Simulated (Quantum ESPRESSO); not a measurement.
**NaBi (P4/mmm): zone-centre phonons**

Which modes does NaBi (P4/mmm) have at the zone centre?

Program: Quantum ESPRESSO 7.5. Level of theory: DFT LDA, scalar-relativistic, plane waves, PseudoDojo norm-conserving pseudopotentials. Results are calculated unless marked as measured.

## (1) Set-up

The structure is tetragonal, space group P4/mmm (No. 123). The conventional cell has a = 3.405 Å, b = 3.405 Å, c = 4.867 Å, α = 90.00°, β = 90.00°, γ = 90.00°. Nearest to Na lie 4 Na at 3.41 Å and 8 Bi at 3.42 Å. Bi has 4 Bi at 3.41 Å and 8 Na at 3.42 Å nearest. Farther neighbours are not listed.

## (2) A first look

Before anything dear is run, a loose run with smearing shows whether this is a metal and how far the cell is from rest.

probe.in

```
 &control
    calculation='scf',
    prefix='x',
    outdir='./tmp',
    pseudo_dir='./pseudo',
    tprnfor=.true.,
    tstress=.true.,
    verbosity='high',
 /
 &system
    ibrav=6,
    celldm(1)=6.43490224,
    celldm(3)=1.42932381,
    nat=2,
    ntyp=2,
    ecutwfc=88.0,
    occupations='smearing',
    smearing='gaussian',
    degauss=0.01,
 /
 &electrons
    conv_thr=1.0d-07,
    mixing_beta=0.7,
    electron_maxstep=100,
 /
ATOMIC_SPECIES
 Na     22.9898  Na.upf
 Bi    208.9804  Bi.upf
ATOMIC_POSITIONS crystal
 Na     0.500000000   0.500000000   0.500000000
 Bi     0.000000000   0.000000000   0.000000000
K_POINTS automatic
 6 6 4 0 0 0
```

Command:

```
$ OMP_NUM_THREADS=1 mpirun -n 4 pw.x -nk 4 -in probe.in > probe.out
```

Log:

```text
[banners, grids, parts of the stress and lines that vanish by symmetry left out]
Program PWSCF v.7.5
     bravais-lattice index     =            6
     lattice parameter (alat)  =       6.4349  a.u.
[...]
kinetic-energy cutoff     =      88.0000  Ry
     charge density cutoff     =     352.0000  Ry
     scf convergence threshold =      1.0E-07
[...]
Exchange-correlation= SLA  PW   NOGX NOGC
                           (   1   4   0   0   0   0   0)
[...]
16 Sym. Ops., with inversion, found
[...]
(     0          1          0      )
                  (     0          0          1      )
[...]
(  0.0000000  1.0000000  0.0000000 )
                  (  0.0000000  0.0000000  1.0000000 )
[...]
(     0         -1          0      )
                  (     0          0          1      )
[...]
(  0.0000000  0.0000000 -1.0000000 )
[...]
(     1          0          0      )
                  (     0          0         -1      )
[...]
( -1.0000000  0.0000000  0.0000000 )
                  (  0.0000000  0.0000000 -1.0000000 )
[...]
number of k points=    30  Gaussian smearing, width (Ry)=  0.0100
[...]
End of self-consistent calculation
[...]
the Fermi energy is     7.6710 ev
!    total energy              =    -255.11981800 Ry
[...]
convergence has been achieved in   5 iterations
[...]
atom    1 type  1   force =     0.00000000    0.00000000    0.00000000
     atom    2 type  2   force =     0.00000000    0.00000000    0.00000000
[...]
Total force =     0.000000     Total SCF correction =     0.000000
[...]
total   stress  (Ry/bohr**3)                   (kbar)     P=      -19.04
[...]
XML data file, charge density, pseudopotentials, collected wavefunctions

   JOB DONE.
```

It took 7.5 s on 4 MPI ranks of Intel Xeon at 2.70GHz, shared host.

Numbers from this step:

| Property | Result |
| --- | --- |
| volume per atom | 28.22 Å³ |
| pressure | -1.904 GPa |
| gap on the k-mesh | 0 eV |

No gap opens on this mesh, so smearing is kept; the start stands at -1.9 GPa.

## (3) Relaxation

The relaxation runs at a cutoff a fifth above that of the response, since stress converges more slowly with the basis than frequencies do. Forces and stress are brought to rest with tight thresholds.

relax.in

```
 &control
    calculation='vc-relax',
    prefix='x',
    outdir='./tmp',
    pseudo_dir='./pseudo',
    tprnfor=.true.,
    tstress=.true.,
    forc_conv_thr=2.0d-05,
    etot_conv_thr=1.0d-07,
    nstep=40,
 /
 &system
    ibrav=6,
    celldm(1)=6.43490224,
    celldm(3)=1.42932381,
    nat=2,
    ntyp=2,
    ecutwfc=106,
    occupations='smearing',
    smearing='mv',
    degauss=0.02,
 /
 &electrons
    conv_thr=1.0d-11,
    mixing_beta=0.7,
    electron_maxstep=100,
 /
 &ions
 /
 &cell
    press_conv_thr=0.2,
 /
ATOMIC_SPECIES
 Na     22.9898  Na.upf
 Bi    208.9804  Bi.upf
ATOMIC_POSITIONS crystal
 Na     0.500000000   0.500000000   0.500000000
 Bi     0.000000000   0.000000000   0.000000000
K_POINTS automatic
 12 12 8 0 0 0
```

Command:

```
$ OMP_NUM_THREADS=1 mpirun -n 4 pw.x -nk 4 -in relax.in > relax.out
```

Log:

```text
[banners, grids, parts of the stress and lines that vanish by symmetry left out]
[banner, memory and clock lines left out]
Program PWSCF v.7.5

[...]
kinetic-energy cutoff     =     106.0000  Ry
     charge density cutoff     =     424.0000  Ry
     scf convergence threshold =      1.0E-11
[...]
energy convergence thresh.=      1.0E-07
     force convergence thresh. =      2.0E-05
     press convergence thresh. =      2.0E-01
     Exchange-correlation= SLA  PW   NOGX NOGC
                           (   1   4   0   0   0   0   0)
[...]
16 Sym. Ops., with inversion, found
[...]
number of k points=   140  Marzari-Vanderbilt smearing, width (Ry)=  0.0200
[...]
End of self-consistent calculation
[...]
the Fermi energy is     7.4771 ev
!    total energy              =    -255.11999512 Ry
[...]
convergence has been achieved in   7 iterations
[...]
atom    1 type  1   force =     0.00000000    0.00000000    0.00000000
     atom    2 type  2   force =     0.00000000    0.00000000    0.00000000
     Total force =     0.000000     Total SCF correction =     0.000000
[...]
total   stress  (Ry/bohr**3)                   (kbar)     P=      -19.96
[...]
number of bfgs steps    =   0
[...]
CELL_PARAMETERS (alat=  6.43490224)
[...]
ATOMIC_POSITIONS (crystal)
Na               0.5000000000        0.5000000000        0.5000000000
Bi               0.0000000000        0.0000000000        0.0000000000
[...]
New effective cutoffs (rho, wfc):  427.09  106.81
[...]
End of self-consistent calculation
[...]
the Fermi energy is     7.6028 ev
!    total energy              =    -255.12049681 Ry
[...]
convergence has been achieved in   5 iterations
[...]
atom    1 type  1   force =     0.00000000    0.00000000    0.00000000
     atom    2 type  2   force =     0.00000000    0.00000000    0.00000000
     Total force =     0.000000     Total SCF correction =     0.000000
[...]
total   stress  (Ry/bohr**3)                   (kbar)     P=      -17.04
[...]
number of bfgs steps    =   1
[...]
WARNING: bfgs curvature condition failed, Theta= 0.944
[...]
CELL_PARAMETERS (alat=  6.43490224)
[...]
ATOMIC_POSITIONS (crystal)
Na               0.5000000000        0.5000000000        0.5000000000
Bi               0.0000000000        0.0000000000        0.0000000000
[...]
New effective cutoffs (rho, wfc):  431.89  108.05
[...]
End of self-consistent calculation
[...]
the Fermi energy is     7.7947 ev
!    total energy              =    -255.12109051 Ry
[...]
convergence has been achieved in   6 iterations
[...]
atom    1 type  1   force =     0.00000000    0.00000000    0.00000000
     atom    2 type  2   force =     0.00000000    0.00000000    0.00000000
     Total force =     0.000000     Total SCF correction =     0.000000
[...]
total   stress  (Ry/bohr**3)                   (kbar)     P=      -12.36
[...]
number of bfgs steps    =   2
[...]
CELL_PARAMETERS (alat=  6.43490224)
[...]
ATOMIC_POSITIONS (crystal)
[...]
New effective cutoffs (rho, wfc):  439.26  109.95
[...]
End of self-consistent calculation
[...]
the Fermi energy is     8.0908 ev
[...]
number of bfgs steps    =   5
[...]
the Fermi energy is     8.2535 ev
!    total energy              =    -255.12167453 Ry
[...]
convergence has been achieved in   4 iterations
[...]
atom    1 type  1   force =     0.00000000    0.00000000    0.00000000
     atom    2 type  2   force =     0.00000000    0.00000000    0.00000000
     Total force =     0.000000     Total SCF correction =     0.000000
[...]
total   stress  (Ry/bohr**3)                   (kbar)     P=       -0.04
[...]
number of bfgs steps    =   6
[...]
WARNING: bfgs curvature condition failed, Theta= 0.880
[...]
the Fermi energy is     8.2535 ev
!    total energy              =    -255.12167456 Ry
[...]
convergence has been achieved in   4 iterations
[...]
atom    1 type  1   force =     0.00000000    0.00000000    0.00000000
     atom    2 type  2   force =     0.00000000    0.00000000    0.00000000
     Total force =     0.000000     Total SCF correction =     0.000000
[...]
total   stress  (Ry/bohr**3)                   (kbar)     P=       -0.04
[...]
number of bfgs steps    =   7
[...]
New effective cutoffs (rho, wfc):  443.23  110.97
[...]
the Fermi energy is     8.2537 ev
!    total energy              =    -255.12167460 Ry
[...]
convergence has been achieved in   4 iterations
[...]
atom    1 type  1   force =     0.00000000    0.00000000    0.00000000
     atom    2 type  2   force =     0.00000000    0.00000000    0.00000000
     Total force =     0.000000     Total SCF correction =     0.000000
[...]
total   stress  (Ry/bohr**3)                   (kbar)     P=       -0.04
[...]
number of bfgs steps    =   8
[...]
CELL_PARAMETERS (alat=  6.43490224)
[...]
ATOMIC_POSITIONS (crystal)
[...]
New effective cutoffs (rho, wfc):  443.22  110.97
[...]
End of self-consistent calculation
[...]
the Fermi energy is     8.2541 ev
!    total energy              =    -255.12167466 Ry
[...]
convergence has been achieved in   4 iterations
[...]
atom    1 type  1   force =     0.00000000    0.00000000    0.00000000
     atom    2 type  2   force =     0.00000000    0.00000000    0.00000000
     Total force =     0.000000     Total SCF correction =     0.000000
[...]
total   stress  (Ry/bohr**3)                   (kbar)     P=       -0.03
[...]
bfgs converged in  10 scf cycles and   9 bfgs steps
[...]
End of BFGS Geometry Optimization
     Final enthalpy           =    -255.1216746556 Ry
     File ./tmp/x.bfgs deleted, as requested
[...]
CELL_PARAMETERS (alat=  6.43490224)
[...]
ATOMIC_POSITIONS (crystal)
Na               0.5000000000        0.5000000000        0.5000000000
Bi               0.0000000000        0.0000000000        0.0000000000
[...]
Final scf calculation at the relaxed structure.
[...]
kinetic-energy cutoff     =     106.0000  Ry
     charge density cutoff     =     424.0000  Ry
     scf convergence threshold =      1.0E-13
[...]
press convergence thresh. =      2.0E-01
     Exchange-correlation= SLA  PW   NOGX NOGC
                           (   1   4   0   0   0   0   0)
[...]
16 Sym. Ops., with inversion, found
[...]
number of k points=   140  Marzari-Vanderbilt smearing, width (Ry)=  0.0200
[...]
c_bands:  1 eigenvalues not converged
[...]
End of self-consistent calculation
[...]
the Fermi energy is     8.2541 ev
!    total energy              =    -255.12167360 Ry
[...]
convergence has been achieved in   9 iterations
[...]
atom    1 type  1   force =     0.00000000    0.00000000    0.00000000
     atom    2 type  2   force =     0.00000000    0.00000000    0.00000000
     Total force =     0.000000     Total SCF correction =     0.000000
[...]
total   stress  (Ry/bohr**3)                   (kbar)     P=       -0.03
[...]
XML data file, charge density, pseudopotentials, collected wavefunctions
```

Wall time 6.5 min (4 MPI ranks); 26 min of CPU time.

The steps of the relaxation:

| step | energy less that of the first step (eV) | largest force (eV/Å) | pressure (GPa) | volume (Å³) |
| --- | --- | --- | --- | --- |
| 1 | 0.0000 | 0.0000 | -2.00 | 56.44 |
| 2 | -0.0068 | 0.0000 | -1.70 | 55.86 |
| 3 | -0.0149 | 0.0000 | -1.24 | 55.01 |
| 4 | -0.0219 | 0.0000 | -0.46 | 53.75 |
| 5 | -0.0228 | 0.0000 | 0.03 | 53.04 |
| 6 | -0.0228 | 0.0000 | 0.00 | 53.08 |
| 7 | -0.0228 | 0.0000 | 0.00 | 53.08 |
| 8 | -0.0228 | 0.0000 | 0.00 | 53.08 |
| 9 | -0.0229 | 0.0000 | 0.00 | 53.08 |
| 10 | -0.0229 | 0.0000 | 0.00 | 53.08 |
| 11 | -0.0228 | 0.0000 | 0.00 | 53.08 |

| conventional cell, symmetrised | before | after | change |
| --- | --- | --- | --- |
| a (Å) | 3.405 | 3.328 | -2.3 % |
| b (Å) | 3.405 | 3.328 | -2.3 % |
| c (Å) | 4.867 | 4.792 | -1.5 % |
| volume (Å³/atom) | 28.22 | 26.54 | -6.0 % |

The relaxed structure:

```xyz
2
Lattice="3.3281 0.0000 0.0000 0.0000 3.3281 0.0000 0.0000 0.0000 4.7919" Properties=species:S:1:pos:R:3 pbc="T T T"
Na    1.6641    1.6641    2.3960
Bi    0.0000    0.0000    0.0000
```

The last row of the table of steps is pw.x's closing run on a basis chosen anew for the final cell, so its energy can jump.

Read from the output:

* volume per atom: 26.54 Å³
* pressure: -0.002333 GPa

The volume changes by -6.0 % from the cell with which this run began.

## (4) Self-consistent run for the response

The response is built on this ground state, so it is converged far tighter than an energy would need. Smearing stays on, as the first look found no gap above 0.3 eV.

scf.in

```
 &control
    calculation='scf',
    prefix='x',
    outdir='./tmp',
    pseudo_dir='./pseudo',
    tprnfor=.true.,
    tstress=.true.,
 /
 &system
    ibrav=6,
    celldm(1)=6.28923189,
    celldm(3)=1.43983409,
    nat=2,
    ntyp=2,
    ecutwfc=88.0,
    occupations='smearing',
    smearing='mv',
    degauss=0.02,
 /
 &electrons
    conv_thr=1.0d-12,
    mixing_beta=0.7,
    electron_maxstep=100,
 /
ATOMIC_SPECIES
 Na     22.9898  Na.upf
 Bi    208.9804  Bi.upf
ATOMIC_POSITIONS crystal
 Na     0.500000000   0.500000000   0.500000000
 Bi     0.000000000   0.000000000   0.000000000
K_POINTS automatic
 12 12 8 0 0 0
```

Command:

```
$ OMP_NUM_THREADS=1 mpirun -n 4 pw.x -nk 4 -in scf.in > scf.out
```

Log:

```text
[banners, grids, parts of the stress and lines that vanish by symmetry left out]
[banner, memory and clock lines left out]
Program PWSCF v.7.5

[...]
kinetic-energy cutoff     =      88.0000  Ry
     charge density cutoff     =     352.0000  Ry
     scf convergence threshold =      1.0E-12
[...]
Exchange-correlation= SLA  PW   NOGX NOGC
                           (   1   4   0   0   0   0   0)
[...]
16 Sym. Ops., with inversion, found
[...]
number of k points=   140  Marzari-Vanderbilt smearing, width (Ry)=  0.0200
[...]
End of self-consistent calculation
[...]
the Fermi energy is     8.2541 ev
!    total energy              =    -255.12164962 Ry
[...]
convergence has been achieved in   8 iterations
[...]
atom    1 type  1   force =     0.00000000    0.00000000    0.00000000
     atom    2 type  2   force =     0.00000000    0.00000000    0.00000000
     Total force =     0.000000     Total SCF correction =     0.000000
[...]
total   stress  (Ry/bohr**3)                   (kbar)     P=       -0.03
[...]
XML data file, charge density, pseudopotentials, collected wavefunctions
```

Wall time 31 s (4 MPI ranks).

Read from the output:

```yaml
pressure: -0.003333 GPa
```

The cell stands at -0.0033 GPa, close enough for phonons.

[end of part 1 of 2]

[Host names and launcher messages were left out of these logs when they were recorded.]

[Logs are printed without paths, hosts, clocks, repeated set-up lines and the standing remarks that a program may print on its own settings, such as how far it seeks lower states.]

[Hosts, paths, dates, database ids (printed as entryN), source tags and the programs' standing remarks are cut or masked in the printed files.]
